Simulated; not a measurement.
## Bands by layer and vacuum level of bilayer GaS

How far below the vacuum do the levels of bilayer GaS lie, and where along the normal do they sit?

Calculated with an electronic-structure code; DFT, PBE, plane-wave PAW, default files, scalar-relativistic.

Most raw output is cut from this account.

## 1. Set-up

The structure is hexagonal, space group P6_3/mmc (No. 194). The conventional cell has a = 3.585 Å, b = 3.585 Å, c = 15.500 Å, α = 90.00°, β = 90.00°, γ = 120.00°. Ga has 3 S at 2.34 Å and 1 Ga at 2.48 Å nearest. S has 3 Ga at 2.34 Å nearest. Farther neighbours and most contacts between anions are not listed.

As a file:

```cif
data_structure
_symmetry_space_group_name_H-M 'P6_3/mmc'
_symmetry_Int_Tables_number 194
_cell_length_a 3.5850
_cell_length_b 3.5850
_cell_length_c 15.5000
_cell_angle_alpha 90.000
_cell_angle_beta 90.000
_cell_angle_gamma 120.000
_cell_volume 172.52
loop_
_atom_site_label
_atom_site_type_symbol
_atom_site_symmetry_multiplicity
_atom_site_Wyckoff_symbol
_atom_site_fract_x
_atom_site_fract_y
_atom_site_fract_z
_atom_site_occupancy
Ga1 Ga 4 f 0.66667 0.33333 0.83000 1
S1 S 4 f 0.66667 0.33333 0.40000 1
```

## 2. The crystal that the slab is cut from

The crystal itself, as given and without relaxation, is the reference for what the surface changes.

input.yaml

```yaml
crystal:
  lattice:
    - [3.585, 0.0, 0.0]
    - [-1.7925, 3.1047010726, 0.0]
    - [0.0, 0.0, 15.5]
  atoms:
    - { symbol: Ga, position: [0.6666666667, 0.3333333333, 0.83] }
    - { symbol: Ga, position: [0.3333333333, 0.6666666667, 0.33] }
    - { symbol: Ga, position: [0.6666666667, 0.3333333333, 0.67] }
    - { symbol: Ga, position: [0.3333333333, 0.6666666667, 0.17] }
    - { symbol: S, position: [0.6666666667, 0.3333333333, 0.4] }
    - { symbol: S, position: [0.3333333333, 0.6666666667, 0.9] }
    - { symbol: S, position: [0.6666666667, 0.3333333333, 0.1] }
    - { symbol: S, position: [0.3333333333, 0.6666666667, 0.6] }
kpoints:
  mp_grid: { grid: [12, 12, 2] }
scf:
  occupations: { method: fermi_dirac, width: 0.02 }
  n_extra_bands: 12
hamiltonian:
  xc: pbe
  pseudopotentials: { kind: paw }
output:
  forces: true
  stress: true
  efg: { contact_densities: true }
  dos:
    projected: true
    de: 0.05
    e_range: [-30, 12]
    nscf_kmesh: { grid: [12, 12, 4] }
```

The run is started by

```console
> dft run input.yaml --threads 4 --pin off --max-ram 8192MiB --backend cpu --events-out ev --progress --plain --runs-dir out
```

Wall time 6.9 s (4 threads of INTEL XEON PLATINUM 8581C at 2.10GHz (Emerald Rapids), shared host); peak memory 0.75 GiB; 26 s of CPU time.

This step gave:

- free energy: -18745.4698 eV
- Fermi energy: 7.130 eV
- symmetry operations: 24
- pressure: 2.161 GPa
- gap on the k-mesh: 1.577 eV
- zero of energy: valence-band maximum
- share of occupied states in no projected shell: 0.0032 of the occupied states in the window

The DOS has structure finer than the step of the table below, so its rows give means over 1 eV, whole bins alone (the curve runs from -16.6 to 5.50 eV). Peaks (eV: height): total -14.7: 109, 5.1: 13.1; S 3p -7.3: 2.41, -6.5: 3.63, -4.2: 4.24, -2.3: 7.75; Ga 4p -4.2: 1.93, 2.3: 2.50, 4.4: 4.21, 5.1: 7.44; S 3s -15.1: 4.30, -12.3: 5.62, -6.6: 0.829; Ga 4s -7.3: 3.46, -6.5: 3.29, 3.0: 2.93, 5.1: 0.500.

DOS against E, zero at the valence-band maximum; means over each step; values in states/eV/cell:

```
E (eV)   total    S 3p    Ga 4p     S 3s   Ga 4s    Ga 3d
   -16       0       0        0        0       0        0
   -15    38.2   0.146    0.206    0.832  0.0814     36.9
   -14    2.89  0.0211    0.154    0.564   0.209     1.94
   -13    3.82  0.0678    0.697     2.18   0.351    0.518
   -12    3.09  0.0213    0.521     2.04  0.0895    0.413
   -11       0       0        0        0       0        0
   -10       0       0        0        0       0        0
    -9       0       0        0        0       0        0
    -8  0.0488  0.0197  0.00297   7.2e-4  0.0247   2.0e-4
    -7    4.22    1.51    0.490    0.293    1.88   0.0193
    -6    2.25    1.04    0.320    0.161   0.706   0.0108
    -5    1.24   0.698    0.167    0.107   0.251  0.00813
    -4    4.97    3.15     1.31    0.160   0.290   0.0271
    -3    7.00    5.30     1.34    0.118   0.145   0.0466
    -2    5.70    4.18     1.14   0.0824   0.214   0.0373
    -1    2.27    1.41    0.580   0.0245   0.203  0.00933
     0   0.292   0.208   0.0544  0.00297  0.0195  0.00144
     1       0       0        0        0       0        0
     2    2.97   0.871     1.17    0.195   0.481   0.0112
     3    4.94    1.50     1.09    0.245    1.74  0.00753
     4    3.42   0.497     1.86    0.216   0.180  0.00504
     5    7.82    1.33     4.33    0.275   0.347  0.00923
```

Maxima picked by a test of local sharpness, so broad peaks and shoulders can be missing; peaks within 0.45 eV of a curve's cut are left out. Valence peaks, by row:

```
photon energy (eV)  binding energy (eV)  height (% of the maximum within 13 eV)  main shell  its share (%)
              21.2                6.522                                   31.21        S 3p          87.26
              21.2                4.022                                   58.17        S 3p          88.11
              21.2                2.522                                     100        S 3p          93.69
                60                14.77                                    1342       Ga 3d           99.3
                60                6.572                                    31.8        S 3p          55.94
                60                4.072                                   40.67        S 3p          82.97
                60                2.522                                   68.24        S 3p          90.52
               100                14.77                                    1494       Ga 3d          99.59
               100                6.572                                   23.87        S 3p          54.78
               100                4.072                                   30.69        S 3p          80.82
               100                2.522                                   51.28        S 3p          88.56
              1487                14.77                                   913.7       Ga 3d          98.27
              1487                12.52                                     100        S 3s          52.74
              1487                6.572                                   40.08       Ga 4s          46.38
              1487                4.072                                   30.99        S 3p          52.57
              1487                2.522                                   41.77        S 3p           71.4
              5950                14.77                                   228.8       Ga 3d          89.51
              5950                12.47                                     100        S 3s          80.71
              5950                6.572                                    65.3       Ga 4s           71.5
              5950                4.122                                   28.04       Ga 4s          34.15
              5950                2.572                                   27.31        S 3p          47.33
```

The spectra weight each projected shell by its atomic cross section (Dirac–Hartree–Slater) and angular factor, for unpolarised light with the analyser at 54.7° from the beam. Broadening, on top of any smearing of the DOS itself: a Gaussian of 0.35 eV and a Lorentzian of 0.2 eV plus 0.03 times the binding energy (full widths), Fermi edge at 300 K. Curves are cut 10 eV under the photon energy, above any shell that the free atom's threshold puts out of reach, or at the lower edge of the window: 11.2 eV at 21.2 eV, 16.6 eV at 60 eV, 16.6 eV at 100 eV, 16.6 eV at 1486.7 eV and 16.6 eV at 5950 eV. Dipole terms alone, which is rough above 3 keV; no background, satellites or final-state effects.

How the area divides among the shells (%):

```
shell  21.2 eV  60 eV  100 eV  1486.7 eV  5950 eV
Ga 4s      0.2    0.8     0.5        3.5     19.6
Ga 4p      9.1    0.3     0.2        2.0      4.6
Ga 3d      0.0   86.1    90.7       79.6     40.5
 S 3s      0.0    3.6     2.2        8.7     29.4
 S 3p     90.7    9.3     6.4        6.1      5.9
```

Cross sections used, in Mb an electron:

```
shell  21.2 eV  60 eV  100 eV  1486.7 eV  5950 eV
Ga 4s   0.0091  0.060   0.038     5.8e-4   3.3e-5
Ga 4p     0.35  0.013  0.0097     2.1e-4   5.0e-6
Ga 3d        -   0.76    0.81     0.0015   7.6e-6
 S 3s        -   0.19    0.12     9.8e-4   3.4e-5
 S 3p      1.1   0.18    0.13     2.5e-4   2.5e-6
```

## 3. Relaxing the atoms

System of this step: GaS. The cell holds 8 atoms: 4 S and 4 Ga. Cell: a = 3.585 Å, b = 3.585 Å, c = 27.400 Å, α = 90.0°, β = 90.0°, γ = 120.0°. It derives from GaS. How the cell was made: sheets cut from a layered crystal; 2 sheets. Regions: L1, 1 atom (1 S); L2, 1 atom (1 Ga); L3, 1 atom (1 Ga); rest, 5 atoms (3 S and 2 Ga). Vacuum lies along c.

Levels and vacuum steps follow bond lengths, so the atoms are relaxed first. A dispersion term is on, which sets the spacing of the sheets.

input.yaml

```yaml
crystal:
  lattice:
    - [3.585, 0.0, 0.0]
    - [-1.7925, 3.104701073, 0.0]
    - [0.0, 0.0, 27.4]
  atoms:
    - { symbol: S, position: [0.333333333, 0.666666667, 0.726277372] }
    - { symbol: Ga, position: [0.666666667, 0.333333333, 0.686678832] }
    - { symbol: Ga, position: [0.666666667, 0.333333333, 0.596167883] }
    - { symbol: S, position: [0.333333333, 0.666666667, 0.556569343] }
    - { symbol: S, position: [0.666666667, 0.333333333, 0.443430657] }
    - { symbol: Ga, position: [0.333333333, 0.666666667, 0.403832117] }
    - { symbol: Ga, position: [0.333333333, 0.666666667, 0.313321168] }
    - { symbol: S, position: [0.666666667, 0.333333333, 0.273722628] }
kpoints:
  mp_grid: { grid: [6, 6, 1] }
scf:
  occupations: { method: fermi_dirac, width: 0.02 }
  n_extra_bands: 8
hamiltonian:
  xc: pbe
  pseudopotentials: { kind: paw }
  dispersion: d3bj
output:
  forces: true
  write_potential: true
  volumetric_format: []
relax:
  f_tol: 0.03
  max_steps: 45
  cell: { fix: [c, alpha, beta] }
```

Wall time 4.9 s (4 threads); peak memory 0.81 GiB.

The steps of the relaxation:

```
step  energy less that of the first step (eV)  largest force component (eV/Å)  pressure (GPa)  volume (Å³)
   1                                   0.0000                          0.2782            0.07       304.97
   2                                  -0.0074                          0.0382            0.07       305.92
   3                                  -0.0076                          0.0216            0.01       306.02
  4*                                  -0.0077                          0.0216            0.01       306.02
```

Relaxation steps marked * repeat the geometry before them on a plane-wave basis chosen anew for their cell, so energy and pressure can jump there.

The run keeps the 12 symmetry operations that it works with, so distortions that break them were not tested.

```
cell as run  before  after  change
      a (Å)   3.585  3.591  +0.2 %
      b (Å)   3.585  3.591  +0.2 %
```

The atoms that moved most (Å, along periodic axes as changes of fractional coordinates times the final cell, across vacuum about the mean position):

```
atom     dx     dy      dz  length
 Ga7  0.000  0.000   0.040   0.040
 Ga2  0.000  0.000  -0.040   0.040
  S1  0.000  0.000  -0.031   0.031
  S8  0.000  0.000   0.031   0.031
  S4  0.000  0.000  -0.012   0.012
  S5  0.000  0.000   0.012   0.012
 Ga6  0.000  0.000   0.008   0.008
 Ga3  0.000  0.000  -0.008   0.008
```

A gap read on the k-mesh alone can miss the band edges.

This step gave:

| Property | Result |
| --- | --- |
| free energy | -18747.4362 eV |
| Fermi energy | 1.781 eV |
| symmetry operations | 12 |
| pressure | 0.01208 GPa |
| gap on the k-mesh | 2.098 eV |
| ionisation potential, upper face | 5.971 eV |
| upper vacuum level less the lowest empty level (Kohn–Sham affinity) | 3.873 eV |
| ionisation potential, lower face | 5.971 eV |

The relaxation ends with a largest force component of 0.022 eV/Å.

## 4. Bands by layer

The main run: bands along the zone's path, each state's share in the top and middle regions, the DOS and the planar potential.

input.yaml

```yaml
crystal:
  lattice:
    - [3.5911839776, 0.0, 0.0]
    - [-1.7955919888, 3.1100565543, 0.0]
    - [0.0, 0.0, 27.4]
  atoms:
    - { symbol: S, position: [0.3333333333, 0.6666666667, 0.7251300574] }
    - { symbol: Ga, position: [0.6666666667, 0.3333333333, 0.6852340725] }
    - { symbol: Ga, position: [0.6666666667, 0.3333333333, 0.595892485] }
    - { symbol: S, position: [0.3333333333, 0.6666666667, 0.5561323158] }
    - { symbol: S, position: [0.6666666667, 0.3333333333, 0.4438676842] }
    - { symbol: Ga, position: [0.3333333333, 0.6666666667, 0.404107515] }
    - { symbol: Ga, position: [0.3333333333, 0.6666666667, 0.3147659275] }
    - { symbol: S, position: [0.6666666667, 0.3333333333, 0.2748699426] }
kpoints:
  mp_grid: { grid: [12, 12, 1] }
scf:
  occupations: { method: fermi_dirac, width: 0.02 }
  n_extra_bands: 11
hamiltonian:
  xc: pbe
  pseudopotentials: { kind: paw }
output:
  forces: true
  write_potential: true
  volumetric_format: []
  efg: { contact_densities: true }
  dos:
    projected: true
    de: 0.05
    e_range: [-30, 12]
    method: { smearing: { sigma: 0.12, scheme: gaussian } }
  eigenstates:
    kpoints:
      - [0.33333333, 0.33333333, 0.0]
      - [0.31666667, 0.31666667, 0.0]
      - [0.3, 0.3, 0.0]
      - [0.28333333, 0.28333333, 0.0]
      - [0.26666667, 0.26666667, 0.0]
      - [0.25, 0.25, 0.0]
      # [... 40 more points ...]
      - [0.36666667, 0.26666667, 0.0]
      - [0.35, 0.3, 0.0]
    e_range: [-8.0, 6.0]
    unfold:
      supercell_matrix: [[1, 0, 0], [0, 1, 0], [0, 0, 1]]
      layers:
        axis: 3
        edges: [0.128884, 0.359437, 0.415432, 0.584568, 0.640562, 0.871115]
```

It took 9.3 s on 4 threads; peak memory 0.98 GiB; 35 s of CPU time.

This step gave:

* free energy: -18745.5199 eV
* Fermi energy: 1.803 eV
* gap on the k-mesh: 2.070 eV
* share of occupied states in no projected shell: 0.0034 of the occupied states in the window
* ionisation potential, upper face: 5.945 eV
* upper vacuum level less the lowest empty level (Kohn–Sham affinity): 3.874 eV
* ionisation potential, lower face: 5.945 eV

A(k,E), total over k along the path and E. Zero: valence-band maximum.

Values in eV⁻¹, 12 rows by 16 columns, each cell a mean:
```
2.6 1.7 1.3 2.1 2.6 3.3 4.0 3.8 3.4 3.1 3.6 3.1 2.4 4.3 3.3 2.6
1.7 2.1 2.5 2.9 3.1 2.3 1.0 1.7 1.9 0.7 0.4 1.1 1.8 0.9 0.9 1.7
1.5 2.2 2.1 1.1 1.0 1.8 2.1 1.9 2.0 3.2 2.9 2.0 1.5 2.8 2.8 1.5
0.9 0.3 0.1 0.1 0.1 0.2 1.0 0.5 0.1 0.2 0.8 1.8 2.3 1.0 0.4 0.9
0.1 0.1 0.1 0.1 0.1 0.2 0.2 0.2 0.1 0.1 0.1 0.1 0.1 0.1 0.1 0.1
0.1 0.1 0.4 1.5 1.7 1.7 1.5 1.6 1.7 1.6 0.7 0.2 0.1 0.1 0.1 0.1
1.5 1.8 1.6 0.6 1.7 4.9 7.5 6.4 3.4 1.6 1.6 1.9 1.5 1.5 1.6 1.5
3.4 2.2 2.1 4.0 4.2 2.9 0.5 1.4 3.5 3.6 4.6 5.2 5.6 4.0 2.9 3.5
1.0 3.0 4.6 2.9 2.2 1.1 1.0 1.1 1.6 2.4 1.5 1.5 2.0 3.6 2.9 1.0
3.4 2.5 1.0 1.7 1.6 1.0 0.9 0.9 1.2 2.0 1.5 0.9 0.4 0.5 2.2 3.4
0.5 0.5 1.7 0.9 0.2 0.1 0.1 0.1 0.2 0.4 1.7 0.5 0.1 0.1 0.2 0.4
2.0 2.2 1.9 1.8 1.8 1.7 1.7 1.7 1.7 1.8 1.9 2.0 1.8 1.8 1.9 2.0
```
Columns: k along the path (Å⁻¹) from 0 to 2.76; rows upwards: E (eV) from -6.66 to 5.39.

A(k,E), top over k along the path and E. Zero: valence-band maximum.

Ten even steps from '_' (0.02 eV⁻¹) to '@' (2.62 eV⁻¹), each cell a mean:
```
......______......::--++++++----==++++==::..____..====......
::::::::::::::::::::--......::::______::======--====--::::::
______..........::--::______....____________..::..__________
::::::::--====++--....::::::::::==::..______________..::::::
____..::::..______..::........::..--==--::..____..::::..____
::::..________________::::::..______..::----======--::::::::
____________________________________________....____________
____________________________________________________________
____________________________________________________________
__________________..............____________________________
__________..::::::..............::::::..____________________
______..::..______..::**@@##--..______..::..________________
::::::..________--++##**--++##++++--..____..::::::::::::::::
==--::::....--++--==--______::==::--++**++++++++==--------==
::::....::++++::==::__________..==::..::--======++==::::::::
____..--++--::::..____......____..::..______......::--..____
....--==::::......::..........::::..::::::::......::::--::..
==--::______..::..________________::..________________::--==
..________..::______________________....__________________..
________::..__________________________....__________________
::::::::____........__________........__..::..____....::::::
______..::::........::::::::::........::::....::::::....____
```
Columns: k along the path (Å⁻¹) from 0 to 2.76; rows upwards: E (eV) from -6.66 to 5.39.

A(k,E), middle over k along the path and E. Zero: valence-band maximum.

Values in eV⁻¹, 12 rows by 16 columns, each cell a mean:
```
0.57 0.36 0.25 0.47 0.71 0.74 0.85 0.84 0.89 0.86 1.00 0.86 0.67 1.18 0.82 0.57
0.46 0.54 0.70 0.82 0.86 0.78 0.37 0.60 0.56 0.19 0.11 0.31 0.55 0.28 0.24 0.44
0.30 0.47 0.44 0.27 0.33 0.63 0.77 0.68 0.68 0.92 0.86 0.59 0.42 0.74 0.68 0.31
0.19 0.06 0.03 0.03 0.03 0.08 0.32 0.18 0.04 0.05 0.23 0.51 0.67 0.28 0.08 0.19
0.02 0.02 0.02 0.03 0.04 0.06 0.07 0.06 0.05 0.04 0.03 0.03 0.04 0.03 0.02 0.02
0.03 0.04 0.12 0.46 0.55 0.56 0.52 0.54 0.56 0.51 0.21 0.05 0.04 0.03 0.03 0.03
0.39 0.46 0.46 0.19 0.66 1.99 3.17 2.65 1.39 0.57 0.47 0.51 0.38 0.37 0.38 0.39
1.01 0.73 0.72 1.55 1.66 1.20 0.20 0.63 1.37 1.51 1.84 2.01 2.08 1.36 0.88 1.03
0.38 1.01 1.62 1.00 0.90 0.38 0.32 0.34 0.67 0.81 0.43 0.42 0.62 1.30 1.06 0.36
1.27 0.95 0.40 0.69 0.60 0.34 0.33 0.33 0.45 0.80 0.54 0.31 0.12 0.16 0.82 1.27
0.18 0.20 0.64 0.35 0.05 0.03 0.03 0.03 0.04 0.15 0.63 0.17 0.05 0.05 0.08 0.17
0.72 0.74 0.52 0.39 0.32 0.30 0.29 0.30 0.31 0.35 0.47 0.69 0.65 0.65 0.68 0.73
```
Columns: k along the path (Å⁻¹) from 0 to 2.76; rows upwards: E (eV) from -6.66 to 5.39.

Peaks of A(k,E) at the labelled points: for each region the eleven nearest the zero at most, each over 6 % of that point's highest, and the highest may be left out; weight and spread sum the levels within three half widths or 0.3 eV, so near peaks share levels. Peaks of the spectral function, the first 40 of 91 rows:

```
point  weight on  E (eV)  A (1/eV)  weight near the peak  rms spread of levels (eV)
    K      total   -4.46     5.283                     2                      0.057
    K      total   -4.08     5.346                     2                      0.055
    K      total   -2.58     6.645                     2                          0
    K      total   -1.98     6.941                     2                          0
    K      total    -1.6     6.826                     2                          0
    K      total    2.26     3.637                     2                      0.137
    K      total    2.52     3.652                     2                      0.137
    K      total    3.56     6.473                     2                          0
    K      total    4.68     6.607                     2                          0
    K      total    5.14     3.594                     1                          0
    K        top   -4.42     1.292                 0.786                      0.173
    K        top    -4.1     1.554                 0.559                      0.054
    K        top   -2.58     1.363                 0.402                          0
    K        top   -1.98     2.165                 0.641                          0
    K        top    -1.6     1.601                 0.459                          0
    K        top    2.26     0.829                 0.494                      0.136
    K        top    2.52     0.971                 0.494                      0.136
    K        top    3.56     1.605                 0.496                          0
    K        top    4.68     1.663                 0.503                          0
    K        top    5.14     0.935                 0.262                          0
    K     middle   -4.52     2.202                  0.81                      0.055
    K     middle   -4.02     1.954                 0.702                      0.053
    K     middle   -2.58     2.475                 0.755                          0
    K     middle   -1.98     1.693                 0.476                          0
    K     middle    -1.6     1.852                 0.544                          0
    K     middle    2.26     0.743                  0.36                      0.135
    K     middle    2.52     0.588                  0.36                      0.135
    K     middle    3.56     1.786                 0.555                          0
    K     middle    4.68     1.212                 0.359                          0
    K     middle    5.14     1.014                 0.292                          0
    Γ      total   -6.26      3.69                     2                      0.118
    Γ      total   -3.94     3.318                     1                          0
    Γ      total   -3.34     3.337                     1                          0
    Γ      total   -1.08     19.15                     8                      0.068
    Γ      total   -0.78     5.318                     5                      0.122
    Γ      total   -0.04     3.471                     1                          0
    Γ      total    2.16     3.476                     1                          0
    Γ      total    2.54     3.545                     1                          0
    Γ      total    3.32      4.91                     2                      0.058
    Γ      total    5.04     11.92                     4                      0.031
```

[end of part 1 of 3]

[Logs are printed without paths, hosts, clocks, repeated set-up lines and the standing remarks that a program may print on its own settings, such as how far it seeks lower states.]

[Hosts, paths, dates, database ids (printed as entryN), source tags and the programs' standing remarks are cut or masked in the printed files.]

[Maps of the electrostatic potential energy from the program leave out the sawtooth potential of an applied field or a dipole correction, so their vacuum need not be flat; work functions include it.]
